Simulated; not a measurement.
# In_i (6-fold void) in In2O3 (R-3c), charge +1, part 2 of 2

Wanted: the geometry of In_i (6-fold void) at charge +1 in In2O3 (R-3c), and the states that it brings. We take a cell of 80 host atoms with 1 In put in.

Plane-wave PAW DFT, r2SCAN; relaxation and single points of a defect supercell at fixed charge in a uniform background.

So far: Starting point; Geometry, r2SCAN.

### Step 3. Levels and charges at this geometry

Level of this step: plane-wave PAW DFT, r2SCAN; single point of a charged defect supercell on the structure relaxed with r2SCAN; PAW set soft_1.

The relaxed structure is kept and the sampling changed to a 2×2×2 shifted mesh. This run also reports how far each state near the gap is spread.

The sampling is now a 2×2×2 shifted mesh.

qp1.point/input.yaml

```yaml
crystal:
  checkpoint: "../qp1.relax.run"
  host: checkpoint
total_charge: 1
basis:
  ecutwfc: 500
  xc_grid: 2
hamiltonian:
  xc: r2scan
  pseudopotentials: { kind: paw, paw: { folder: soft_1 } }
kpoints:
  mp_grid: { grid: [2, 2, 2], shift: [0.5, 0.5, 0.5] }
scf:
  occupations: { method: fermi_dirac, width: 0.01 }
  max_iter: 80
output:
  forces: true
  eigenvalues: true
  charged_corrections:
    epsilon: [5.22, 5.22, 4.98]
    static_epsilon: [12.14, 12.14, 15.15]
    defect_position: [0.266581, 0.22134, 0.262079]
  eigenstates: { localisation: true }
  populations: true
  band_densities: [{ bands: [v1, v1] }, { bands: [c1, c1] }]
  write_density: true
  write_potential: true
  volumetric_format: npy
checkpoint:
  read: "../qp1.relax.run"
  write: "../qp1.point.run"
  compress: false
  write_wavefunctions: false
  write_every: 100000
```

On the command line:

```
$ dft run input.yaml --threads 8 --pin off --max-ram 15073MiB --backend cpu --events-out ev --progress --plain --runs-dir out
```

Numbers of over 12 decimals in the logs are rounded to 6 here.

Output:

```text
[...]
crystal.checkpoint: the structure is that of <dir>, a `relax` run, at its step 6: its result, under r2scan at a charge of 1 e; 81 atoms read, 0 with a starting moment; crystal.structure_sha256 for this input is
[...]
Crystal: 81 atoms, lattice volume = 1020.616 Å³
Basis set: ecut = 500 eV, 25859 PW (Γ), exchange–correlation on 180×180×180 points (8 copies of the dense FFT grid, shifted against one another)
Bands: 439, of which v1, the nominal top of the filled ones, is band 358 counted from 1 (357 counted from 0)
Symmetry: 1 space group operations
[...]
k-points: 4 of 8 (time reversal used)
[...]
SCF iter   7: F=-212513.249779 eV  HF=-212513.249779 eV  |F-HF|=1.11e-8  |Δ(HF+E_count)|=   7.97e-9  Δρ=1.88e-6  dr2=3.02e-8  dr2_τ=3.38e-9  ethr=1.40e-11  ⟨swp⟩=12.2  Hψ=11236  notcnv=0
SCF 1 converged in 7 iterations: F = -212513.249779 eV  dr2 = 3.02e-8
[...]
SCF converged after 7 iterations
Free energy (F): -212513.249779 eV
[...]
Internal energy: -212513.249779 eV  (E = F + TS)
E sigma→0 (E₀):  -212513.249779 eV
Fermi energy:    12.203664 eV
[...]
--- Forces (eV/Å), atoms counted from 1 ---
  atom   1  In    -0.00209039     0.00236175    -0.02323074
  atom   2  In    -0.00097792     0.00020715    -0.01939585
  atom   3  In    -0.00345867     0.00175108     0.02385755
  [... 1 atom left out ...]
  atom   5  O     -0.07652743    -0.02247197    -0.01264443
  atom   6  O      0.02058510     0.08036206    -0.01315910
  atom   7  O      0.06199571    -0.05569053    -0.01348888
  atom   8  O      0.08030146     0.02444950     0.01424143
  atom   9  O     -0.05636661     0.05192646     0.01280267
  atom  10  O     -0.02197546    -0.07940864     0.01223011
  [... 11 atoms left out ...]
  atom  22  In    -0.04206419     0.02781675    -0.00270188
  [... 58 atoms left out ...]
  atom  81  In    -0.00094196    -0.00110550     0.00092040
  max |Σ_I F_I| component: 2.90e-4 eV/Å
[...]
F Makov-Payne    = n/a  (the rows are of the electrons' constant alone; dft place-levels tells what screens the charge)
[...]
--- Band table (eV) ---
[...]
[... further k-points left out ...]
--- Löwdin populations: 81 sites ---
  site symbol       q [e]
     0     In     11.7914
     1     In     11.7563
     2     In     11.7913
  [... 1 atom left out ...]
     4      O      6.7734
     5      O      6.7734
     6      O      6.7734
     7      O      6.7734
     8      O      6.7733
     9      O      6.7734
  [... 11 atoms left out ...]
    21     In     11.7631
  [... 58 atoms left out ...]
    80     In     11.8268
  spilling = 0.003663 (of n_electrons = 716.000000)
--- Band densities, each state counted as filled ---
  window                                       electrons  max residual (eV)  cut levels
  bands: [v1, v1]                               2.000000             1.5e-9           0
  bands: [c1, c1]                               2.000000             1.2e-4           0
```

It took 1.9 min on 8 threads of Arm Neoverse V2, shared host; peak memory 9.8 GiB.

The column dr2 measures how far the density is from self-consistency, as an energy; F and HF (Harris–Foulkes) agree once it is small.

Under r2SCAN at a 2×2×2 shifted mesh the largest force component on this structure is 0.08 eV/Å.

From eigenstates.tsv, first k-point; energies on the run's zero. The participation number counts the atoms that a state is spread over, of 81; bands count from 0.

| spin | band | energy (eV) | occupation | participation | largest share on | share |
| --- | --- | --- | --- | --- | --- | --- |
| both | 352 | 8.753 | 2.00 | 35.8 | O35 | 0.05 |
| both | 353 | 8.753 | 2.00 | 35.7 | O59 | 0.05 |
| both | 354 | 8.782 | 2.00 | 42.1 | O75 | 0.04 |
| both | 355 | 8.826 | 2.00 | 27.7 | O15 | 0.09 |
| both | 356 | 8.826 | 2.00 | 27.6 | O30 | 0.09 |
| both | 357 | 10.909 | 2.00 | 80.3 | In2 | 0.01 |
| both | 358 | 12.747 | 0.00 | 78.9 | In4 | 0.02 |
| both | 359 | 13.835 | 0.00 | 49.1 | In81 | 0.05 |
| both | 360 | 14.074 | 0.00 | 53.9 | In42 | 0.04 |
| both | 361 | 14.074 | 0.00 | 54.0 | In12 | 0.05 |
| both | 362 | 14.216 | 0.00 | 56.1 | In1 | 0.05 |

Under r2SCAN at the first k-point of a 2×2×2 shifted mesh, the highest filled state is spread over 80 of 81 atoms, and the lowest empty one, 1.84 eV above it, is spread over 79 of 81 atoms.

Valence electrons by atom (Löwdin), nearest atoms first, with the excess over far atoms of the same element, which can also hold differences between inequivalent host sites (the log counts sites from 0):

| atom | distance from the centre (Å) | electrons | excess |
| --- | --- | --- | --- |
| In81 | 0.27 | 11.827 | 0.075 |
| O8 | 1.98 | 6.773 | -0.006 |
| O7 | 1.99 | 6.773 | -0.006 |
| O6 | 2.18 | 6.773 | -0.006 |
| O10 | 2.19 | 6.773 | -0.006 |
| O9 | 2.37 | 6.773 | -0.006 |
| O5 | 2.38 | 6.773 | -0.006 |
| In1 | 2.67 | 11.791 | 0.039 |

Smooth density of the highest filled band in the ac plane at fractional y = 0.221, through the centre, with atoms of O and In within 0.45 Å of it.

Ten steps, logarithmic in the rise over the least value, from '0' (-0.17 × 1e-2 Å⁻³) to '9' (4.23 × 1e-2 Å⁻³), each cell a mean:
```
444477644554454445445654444457753
444445544555544444443344445444433
444443334555554444444433445554433
444444344455554444444444445554444
444444444444444444444444444444444
444555444444433344444554444444333
445545554444333334454455544443333
345543455444333333444434554444333
444554455444344433444444444333444
444455555456644444334445544454344
544444555458874444344444444677644
444455444445886444445654444479964
444446544444454344444554444446764
344444543455543344443334445544443
444444444455555444444333445555443
444455555555455554444444445555554
444455554554444455444444444444444
455555540244444445555544444444344
455556664355434444555555444433333
455556665555543334555445544433333
445555665444444443445544444333333
444445554478644444334555544443344
443444555479974444345445444787544
444576445446874444456654444689744
```
Columns run along a (11.6 Å), rows up along c (11.6 Å). Atoms in or near the plane, at fractional coordinates: O at (0.36, 0.04), In at (0.18, 0.68), O at (0.37, 0.54), O at (0.13, 0.96), In at (0.68, 0.18), O at (0.87, 0.02), In at (0.68, 0.68), O at (0.88, 0.52), O at (0.62, 0.98), In at (0.25, 0.25).

Smooth density of the lowest empty band in the ac plane at fractional y = 0.221, through the centre, with atoms of O and In within 0.45 Å of it.

Values in units of 1e-2 Å⁻³, 13 rows by 16 columns, each cell a mean:
```
0.1 0.2 0.7 0.2 0.2 0.2 0.3 0.1 0.2 0.1 0.5 0.1 0.1 0.2 0.5 0.1
0.1 0.1 0.1 0.0 0.2 0.3 0.2 0.1 0.2 0.1 0.1 0.1 0.3 0.3 0.1 0.1
0.1 0.2 0.1 0.1 0.1 0.2 0.1 0.1 0.1 0.2 0.2 0.2 0.2 0.2 0.1 0.1
0.1 0.2 0.2 0.2 0.1 0.1 0.0 0.0 0.1 0.2 0.2 0.4 0.2 0.1 0.1 0.1
0.1 0.2 0.1 0.2 0.1 0.1 0.1 0.0 0.1 0.1 0.1 0.2 0.2 0.1 0.1 0.1
0.2 0.1 0.2 0.2 0.1 1.3 1.4 0.1 0.1 0.1 0.1 0.2 0.1 0.8 1.2 0.1
0.2 0.1 0.5 0.2 0.1 0.3 0.9 0.1 0.1 0.2 0.5 0.1 0.1 0.5 1.9 0.3
0.1 0.1 0.2 0.1 0.1 0.2 0.1 0.1 0.1 0.1 0.1 0.1 0.2 0.2 0.1 0.1
0.1 0.1 0.3 0.3 0.3 0.2 0.2 0.2 0.1 0.1 0.1 0.1 0.1 0.2 0.2 0.1
0.1 0.2 0.4 0.3 0.0 0.2 0.1 0.1 0.2 0.2 0.2 0.1 0.1 0.1 0.1 0.1
0.1 0.3 0.4 0.6 0.2 0.3 0.1 0.1 0.1 0.2 0.1 0.2 0.1 0.0 0.0 0.0
0.1 0.1 0.2 0.3 0.2 1.0 0.3 0.1 0.1 0.1 0.2 0.2 0.1 0.1 0.1 0.1
0.1 0.1 0.2 0.1 0.2 2.0 2.0 0.1 0.1 0.3 0.5 0.1 0.1 1.4 1.6 0.1
```
Columns run along a (11.6 Å), rows up along c (11.6 Å). Atoms in or near the plane, at fractional coordinates: O at (0.36, 0.04), In at (0.18, 0.68), O at (0.37, 0.54), O at (0.13, 0.96), In at (0.68, 0.18), O at (0.87, 0.02), In at (0.68, 0.68), O at (0.88, 0.52), O at (0.62, 0.98), In at (0.25, 0.25).

Valence density in the ac plane at fractional y = 0.221, through the centre, with atoms of O and In within 0.45 Å of it. It is the smooth field of the valence electrons, not physical close to the nuclei.

Ten steps, logarithmic in the rise over the least value, from '0' (0.0 e/Å³) to '9' (7.6 e/Å³), each cell a mean:
```
223688642124565321246775322468753
112367643222332210113454322334442
000123432234321100000122223443221
000000111134442100000000012344311
111110000013443211111100001234432
223332100001234322233321000123443
324677520000123332246764100012344
223689863111011222247997421000123
112478974344321111125798632221111
111235664467763111233466544554311
112343333368996322356543334788642
223466531236887422357774223589963
212467642123455421135775322357764
111235543222232211012344322233443
100123333222332110000112223333221
000113555322333210000000012344311
111123688743444311111100001234321
122223689975455432233321000134432
223433368986334432257763100013443
235675334664322222247997410001233
124787633444321111125898632211111
113467643577642111233466544553211
123454433479974212356543335798531
124676422358986322367763224799852
```
Columns run along a (11.6 Å), rows up along c (11.6 Å). Atoms in or near the plane, at fractional coordinates: O at (0.36, 0.04), In at (0.18, 0.68), O at (0.37, 0.54), O at (0.13, 0.96), In at (0.68, 0.18), O at (0.87, 0.02), In at (0.68, 0.68), O at (0.88, 0.52), O at (0.62, 0.98), In at (0.25, 0.25).

### Step 4. Results

```json
{
  "charge": "+1",
  "total moment": "none, the run has no spin polarisation",
  "energy gained in the first finished relaxation of this state as set up": "9.23 eV, from the start as set up",
  "largest displacement from the places given at the start": "0.57 Å",
  "neighbours of In81": "O 2.17, O 2.17, O 2.17, O 2.17, O 2.17, O 2.17 Å",
  "highest filled state at the first k-point": "spread over 80 of 81 atoms",
  "lowest empty state at the first k-point": "1.84 eV above it, spread over 79 of 81 atoms"
}
```

In words: At charge +1 the cell relaxes by 9.23 eV from its start (a figure that depends in part on that start) in its first finished relaxation; after the last one (r2SCAN) atoms stand up to 0.57 Å from the places given at the start; at the first k-point the highest filled state is spread over 80 of 81 atoms and the lowest empty one lies 1.84 eV above it. The energy fell by 9.234 eV from the randomly displaced start; against the sites as typed, In3 ends farthest off, by 0.57 Å, once the mean shift is taken out. What this leaves open: r2SCAN makes the gap too small and tends to spread out bound carriers; spin–orbit coupling, which can matter with heavy atoms, is left out.

[Logs are printed without paths, hosts, clocks, repeated set-up lines and the standing remarks that a program may print on its own settings, such as how far it seeks lower states.]

[Hosts, paths, dates, database ids (printed as entryN), source tags and the programs' standing remarks are cut or masked in the printed files.]

[A defect's name tells the site on which it was built; relaxed atoms can leave that site.]

[For some hosts the program warned that the k-mesh of the response run may be too coarse for force constants and the static dielectric constant; such warnings are not shown here.]
